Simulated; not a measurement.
# The complex V_O-Zn_Al in Al2O3 (R-3c) at charge +1, part 2 of 2

How does the lattice of Al2O3 (R-3c) respond to V_O-Zn_Al at charge +1, and which states lie at the filling edge? The model is a cell of 80 host atoms with 1 site emptied and Zn put on another atom's site.

Plane-wave PAW DFT, PBEsol; relaxation and single points of a defect supercell at fixed charge in a uniform background.

So far: The starting structure; Geometry, PBEsol.

### 3. Single point on the relaxed structure

Level of this step: plane-wave PAW DFT, PBEsol; single point of a charged defect supercell on the structure relaxed with PBEsol; PAW set soft_1.

Defect states can disperse in a cell of this size, so the energy is taken again at a 2×2×2 shifted mesh, on the relaxed structure. This run also reports how far each state near the gap is spread.

The sampling is now a 2×2×2 shifted mesh.

Input file qp1.point/input.yaml:

```yaml
crystal:
  checkpoint: "../qp1.relax.run"
  host: checkpoint
total_charge: 1
basis:
  ecutwfc: 420
  xc_grid: 2
hamiltonian:
  xc: pbesol
  pseudopotentials: { kind: paw, paw: { folder: soft_1 }, xc_functional: pbe }
kpoints:
  mp_grid: { grid: [2, 2, 2], shift: [0.5, 0.5, 0.5] }
scf:
  occupations: { method: fermi_dirac, width: 0.01 }
  max_iter: 60
output:
  forces: true
  eigenvalues: true
  charged_corrections:
    epsilon: [3.29, 3.29, 3.26]
    static_epsilon: [9.66, 9.66, 11.75]
    defect_position: [0.525512, 0.35197, 0.449054]
  eigenstates: { localisation: true }
  populations: true
  band_densities: [{ bands: [v1, v1] }, { bands: [c1, c1] }]
  write_density: true
  write_potential: true
  volumetric_format: npy
  elf: true
checkpoint:
  read: "../qp1.relax.run"
  write: "../qp1.point.run"
  compress: false
  write_wavefunctions: false
  write_every: 100000
```

The run is started by

```console
> dft run input.yaml --threads 4 --pin off --max-ram 7536MiB --backend cpu --events-out ev --progress --plain --runs-dir out
```

Numbers of over 12 decimals in the logs are rounded to 6 here.

Log:

```text
[...]
crystal.checkpoint: the structure is that of <dir>, a `relax` run, at its step 7: its result, under pbesol at a charge of 1 e; 79 atoms read, 0 with a starting moment; crystal.structure_sha256 for this input is
[...]
Crystal: 79 atoms, lattice volume = 684.717 Å³
Basis set: ecut = 420 eV, 13355 PW (Γ), exchange–correlation on 144×144×144 points (8 copies of the dense FFT grid, shifted against one another)
Bands: 272, of which v1, the nominal top of the filled ones, is band 193 counted from 1 (192 counted from 0)
Symmetry: 1 space group operations
[...]
k-points: 4 of 8 (time reversal used)
[...]
Stability of the state it starts from, as read at its close in the unpolarized treatment: not read negative (Ritz values of 1 − χ₀K, real part plus size of imaginary part, from 1.1 to 1.4, by its mixing steps under no symmetry)
[...]
iter 1 solved again at ethr=3.10e-7 eV; its pass at ethr=3.10e-3 eV (dr2=1.19e-3 eV) is discarded
[...]
SCF iter   7: F=-46029.880461 eV  HF=-46029.880461 eV  |F-HF|=6.74e-9  |Δ(HF+E_count)|=   5.78e-9  Δρ=1.49e-6  dr2=1.42e-8  ethr=2.59e-11  ⟨swp⟩=14.0  Hψ=7282  notcnv=0
SCF 1 converged in 7 iterations: F = -46029.880461 eV  dr2 = 1.42e-8
[...]
SCF converged after 7 iterations
Free energy (F): -46029.880461 eV
[...]
Internal energy: -46029.880461 eV  (E = F + TS)
E sigma→0 (E₀):  -46029.880461 eV
Fermi energy:    9.522331 eV
[...]
--- Forces (eV/Å), atoms counted from 1 ---
  atom   1  Al     0.00458998    -0.00751402     0.00696014
  atom   2  Zn     0.03402027    -0.00175915     0.00140575
  [... 13 atoms left out ...]
  atom  16  O      0.00283983    -0.00814495    -0.00458724
  [... 1 atom left out ...]
  atom  18  O     -0.00702899     0.00451587     0.00635095
  [... 1 atom left out ...]
  atom  20  O     -0.03092187     0.00016377    -0.00713628
  [... 5 atoms left out ...]
  atom  26  O      0.00601217     0.02103085    -0.00394363
  [... 14 atoms left out ...]
  atom  41  Al    -0.00915227    -0.03227593     0.00216035
  [... 5 atoms left out ...]
  atom  47  O     -0.00886988    -0.00287978     0.00785651
  [... 4 atoms left out ...]
  atom  52  Al    -0.00997894     0.01601007     0.01346739
  atom  53  Al    -0.00626420     0.01707580    -0.01170305
  [... 2 atoms left out ...]
  atom  56  O     -0.01358113    -0.01541583     0.00764956
  [... 23 atoms left out ...]
  max |Σ_I F_I| component: 3.69e-5 eV/Å
[...]
F Makov-Payne    = n/a  (the rows are of the electrons' constant alone; dft place-levels tells what screens the charge)
[...]
--- Band table (eV) ---
[...]
[... further k-points left out ...]
--- Löwdin populations: 79 sites ---
  site symbol       q [e]
     0     Al      1.7747
     1     Zn     10.4493
  [... 13 atoms left out ...]
    15      O      6.7549
  [... 1 atom left out ...]
    17      O      6.8236
  [... 1 atom left out ...]
    19      O      6.8605
  [... 5 atoms left out ...]
    25      O      6.8597
  [... 14 atoms left out ...]
    40     Al      1.7340
  [... 5 atoms left out ...]
    46      O      6.8331
  [... 4 atoms left out ...]
    51     Al      1.7445
    52     Al      1.7252
  [... 2 atoms left out ...]
    55      O      6.7702
  [... 23 atoms left out ...]
  spilling = 0.007897 (of n_electrons = 386.000000)
--- Band densities, each state counted as filled ---
  window                                       electrons  max residual (eV)  cut levels
  bands: [v1, v1]                               2.000000             2.1e-9           0
  bands: [c1, c1]                               2.000000             2.9e-4           0
```

It took 69 s on 4 threads of Arm Neoverse V1, shared host; peak memory 3.6 GiB; 4.5 min of CPU time.

In the SCF lines HF is the Harris–Foulkes energy and dr2 the Hartree energy of the density residual, in eV; the loop may stop once dr2 is under the threshold and the program's other checks hold. Hψ counts applications of the Hamiltonian.

Under PBEsol at a 2×2×2 shifted mesh the largest force component on this structure is 0.03 eV/Å.

States next to the filling edge at the first k-point, on the run's own zero (eigenstates.tsv). The participation number counts the atoms that a state is spread over, of 79; bands count from 0.

```tsv
spin	band	energy (eV)	occupation	participation	largest share on	share
both	187	7.242	2.00	29.7	O66	0.10
both	188	7.279	2.00	30.5	O20	0.07
both	189	7.344	2.00	39.6	O9	0.06
both	190	7.412	2.00	42.7	O28	0.04
both	191	7.584	2.00	6.7	O25	0.35
both	192	8.003	2.00	8.3	Zn2	0.20
both	193	11.036	0.00	11.2	Zn2	0.20
both	194	14.005	0.00	74.3	Zn2	0.03
both	195	14.730	0.00	10.5	Zn2	0.21
both	196	15.245	0.00	28.3	Zn2	0.09
both	197	15.333	0.00	32.1	Al52	0.07
```

Under PBEsol at the first k-point of a 2×2×2 shifted mesh, the highest filled state is spread over 8 of 79 atoms, and the lowest empty one, 3.03 eV above it, is spread over 11 of 79 atoms.

Valence electrons by atom (Löwdin), nearest atoms first, with the excess over far atoms of the same element, which can also hold differences between inequivalent host sites (the log counts sites from 0):

```tsv
atom	distance from the centre (Å)	electrons	excess
Zn2	1.00	10.449	-
O18	2.18	6.824	0.053
O47	2.22	6.833	0.063
O26	2.34	6.860	0.089
O20	2.35	6.861	0.090
Al52	2.40	1.745	0.008
O16	2.65	6.755	-0.015
Al41	2.72	1.734	-0.002
```

Smooth density of the highest filled band in the ab plane at fractional z = 0.449, through the centre, with atoms of Zn and O and Al within 0.45 Å of it.

Ten steps, logarithmic in the rise over the least value, from '_' (0.0 Å⁻³) to '@' (1.0 Å⁻³), each cell a mean:
```
::::::::::::::::::::::::::::::::::::::::::::::::::::::::::
::::::::::::::::::::::::::::::::::::::::::::::::::::::::::
::::::::::::::::::::::::::::::::::::::::::::::::::::::::::
::::::::::::::::::::::::::::::::::::::::::::::::::::::::::
::::::::::::::::::::::::::::::::::::::::::::::::::::::::::
::::::::::::::::::::::::::::::::::::::::::::::::::::::::::
::::::::::::::::::::::::::::::::::::::::::::::::::::::::::
::::::::::::::::::::::::::::::::::::::::::::::::::::::::::
::::::::::::::::::::::::::::::::::::::::::::::::::::::::::
::::::::::::::::::::::::::::::::::::::::::::::::::::::::::
::::::::::::::::::::::::::::::::::::::::::::::::::::::::::
::::::::::::::::::::::--::::::::::::::::::::::::::::::::::
::::::::::::::::::..++%%##::::::::::::::::::::::::::::::::
::::::::::::::::::::==@@@@++..::::::::::::::::::::::::::::
::::::::::::::::::::--**%%++__::::::::::::::::::::::::::::
::::::::::::::::::::::::==--..::::::::::::::::::::::::::::
::::::::::::::::::::------::::::::::::::::::::::::::::::::
::::::::::::::::::::::--==--::::::::::::::::::::::::::::::
::::::::::::::::::::::::::::::::::::::::::::::::::::::::::
::::::::::::::::::::::::::::::::::::::::::::::::::::::::::
::::::::::::::::::::::::::::::::::::::::::::::::::::::::::
::::::::::::::::::::::::::::::::::::::::::::::::::::::::::
::::::::::::::::::::::::::::::::::::::::::::::::::::::::::
::::::::::::::::::::::::::::::::::::::::::::::::::::::::::
```
Columns run along a (10.3 Å), rows up along b (10.3 Å). Atoms in or near the plane, at fractional coordinates: Zn at (0.42, 0.44), O at (0.13, 0.27), Al at (0.43, 0.93), O at (0.12, 0.78), Al at (0.93, 0.43), Al at (0.93, 0.93), O at (0.63, 0.78).

Smooth density of the lowest empty band in the ab plane at fractional z = 0.449, through the centre, with atoms of Zn and O and Al within 0.45 Å of it.

Ten steps, logarithmic in the rise over the least value, from '_' (0.00 Å⁻³) to '@' (0.18 Å⁻³), each cell a mean:
```
__________________________________________________________
________________________________________....______________
________________________________________......____________
____________________________________..____________________
______..__________________________..::..__________________
__________________________________..::::__________________
______________________________________..__________________
__________________________________________________________
______________________________________..__________________
______________________________________......______________
______________________........______..__..::....__________
________________....__--======--::__::==::......__________
__________________::++####******++--..--==--______________
____________________--%%@@%%######**++--::::..____________
______________________==####**%%%%%%%%##++--______________
__....__..____________::==**##%%@@@@@@%%%%**--__..____....
....::::::::..______..::::==##%%@@@@@@@@@@%%**------__....
..__..--::::........__--==::==##%%@@@@@@@@@@%%++--++--..::
::..____..______..::::..----..==##%%%%@@@@%%%%**--====....
......____________......__..__::++**##%%%%####**==..::..__
______________________..________..==++******++==--..______
____________________________________..::------::..________
____________________________________..----..______________
______________________________________::--::..____________
```
Columns run along a (10.3 Å), rows up along b (10.3 Å). Atoms in or near the plane, at fractional coordinates: Zn at (0.42, 0.44), O at (0.13, 0.27), Al at (0.43, 0.93), O at (0.12, 0.78), Al at (0.93, 0.43), Al at (0.93, 0.93), O at (0.63, 0.78).

Electrostatic potential energy in the ab plane at fractional z = 0.449, through the centre, with atoms of Zn and O and Al within 0.45 Å of it. With pseudopotentials it is smooth inside the atoms' cores, unlike the true potential.

Ten even steps from '_' (-27 eV) to '@' (13 eV), each cell a mean:
```
@@@@@@@@@@##++##%%++++##****%%@@@@@@@@%%**++%%##++**##++**
##@@@@@@@@@@@@%%%%##++%%@@##++%%@@@@@@@@@@@@@@%%++##@@@@++
++%%%%@@@@@@@@@@@@%%****%%%%++##%%%%@@@@@@@@@@@@##++##%%**
++**--::++%%%%%%%%%%%%**++++++**++::==##%%%%%%%%%%##**++++
####::____==######%%############++____..**################
%%%%**..____**######**==++%%%%%%%%==____--########++++##%%
@@%%%%%%++==##%%%%%%%%**++##@@@@%%%%**--++%%%%%%%%##**##@@
@@%%%%%%%%@@@@@@@@@@@@@@@@@@@@%%%%%%%%@@@@@@@@@@@@@@@@@@@@
@@%%####%%%%@@@@@@@@@@@@@@@@@@@@%%####%%@@@@@@@@@@@@@@@@@@
@@@@%%####%%@@@@@@@@@@@@@@@@@@@@%%######%%@@@@@@@@@@@@@@@@
@@@@@@%%++**%%@@%%%%%%%%@@@@@@@@@@%%##**##%%@@%%%%%%%%@@@@
@@@@@@@@++::++%%%%==::::++%%@@@@@@@@%%++==**%%##++++**##@@
%%@@@@@@@@++++%%%%--______--%%@@@@@@@@%%++++%%##++**##****
**%%@@@@@@@@@@@@@@**________==%%@@@@@@@@@@%%%%%%++**@@@@**
++##%%@@@@@@@@@@@@%%++..____..##@@@@@@@@@@@@@@@@##++**%%##
++**----**%%%%%%%%%%%%##==::--##%%@@@@@@%%%%%%%%%%##**++++
####::____==######%%%%%%%%%%%%%%%%@@@@@@%%%%%%%%##########
%%%%**..____**########++**@@@@@@@@@@@@@@%%%%%%%%##====##%%
@@%%%%##==--##%%%%%%%%**++%%@@@@@@@@@@@@@@@@%%%%%%##++**%%
@@%%%%%%%%@@@@@@@@@@@@@@%%@@@@@@%%%%%%@@@@@@@@@@@@@@@@%%@@
@@%%######%%@@@@@@@@@@@@@@@@@@@@%%%%%%%%@@@@@@@@@@@@@@@@@@
@@@@%%####%%@@@@@@@@@@@@@@@@@@@@%%%%##%%%%@@@@@@@@@@@@@@@@
@@@@@@%%****%%@@%%%%%%%%@@@@@@@@@@%%##==**%%@@%%%%%%@@@@@@
@@@@@@@@##--==##%%**++++##%%@@@@@@@@%%==::++%%##++++**##@@
```
Columns run along a (10.3 Å; values clipped at the 3rd and 97th percentile), rows up along b (10.3 Å). Atoms in or near the plane, at fractional coordinates: Zn at (0.42, 0.44), O at (0.13, 0.27), Al at (0.43, 0.93), O at (0.12, 0.78), Al at (0.93, 0.43), Al at (0.93, 0.93), O at (0.63, 0.78).

From the caveats of place-levels on the PBEsol run of this state at a 2×2×2 shifted mesh, each cut to its opening words:

- charge +1: its displacements don't fall off away from the defect: farther atoms stand 0.029 Å off the host's places

### 4. Results

* charge: +1
* total moment: none, the run has no spin polarisation
* energy gained in the first finished relaxation of this state as set up: 4.19 eV, from the randomly displaced start
* largest displacement from the ideal sites: 0.27 Å
* atoms nearest to the centre: Zn 1.00, O 2.18, O 2.22, O 2.34, O 2.35, Al 2.40 Å
* correction by place-levels, image charge and alignment (PBEsol): 0.13 eV
* highest filled state at the first k-point: spread over 8 of 79 atoms
* lowest empty state at the first k-point: 3.03 eV above it, spread over 11 of 79 atoms

What this shows: At charge +1 the cell relaxes by 4.19 eV from its start (a figure that depends in part on that start) in its first finished relaxation; after the last one (PBEsol) atoms stand up to 0.27 Å from the ideal sites; at the first k-point the highest filled state is spread over 8 of 79 atoms and the lowest empty one lies 3.03 eV above it. place-levels (PBEsol) holds charge +1 at 0 μB (lowest) and 2 μB (2.54 eV over the lowest), and puts (+2/+1) at 0.00 eV (with band filling) and (+1/0) at 2.73 eV above the valence top, with a gap of 6.04 eV. The energy fell by 4.194 eV from the randomly displaced start; against the sites as typed, Al41 ends farthest off, by 0.27 Å, once the mean shift is taken out. Against a neutral run at the same places, place-levels reads the difference in charge as narrow (1.03 Å where it is widest against the cell, wide from 1.36 Å); the carrier so read can be that of either run. What this leaves open: PBEsol makes the gap too small and tends to spread out bound carriers.

[Logs are printed without paths, hosts, clocks, repeated set-up lines and the standing remarks that a program may print on its own settings, such as how far it seeks lower states.]

[Hosts, paths, dates, database ids (printed as entryN), source tags and the programs' standing remarks are cut or masked in the printed files.]

[A defect's name tells the site on which it was built; relaxed atoms can leave that site.]

[For some hosts the program warned that the k-mesh of the response run may be too coarse for force constants and the static dielectric constant; such warnings are not shown here.]
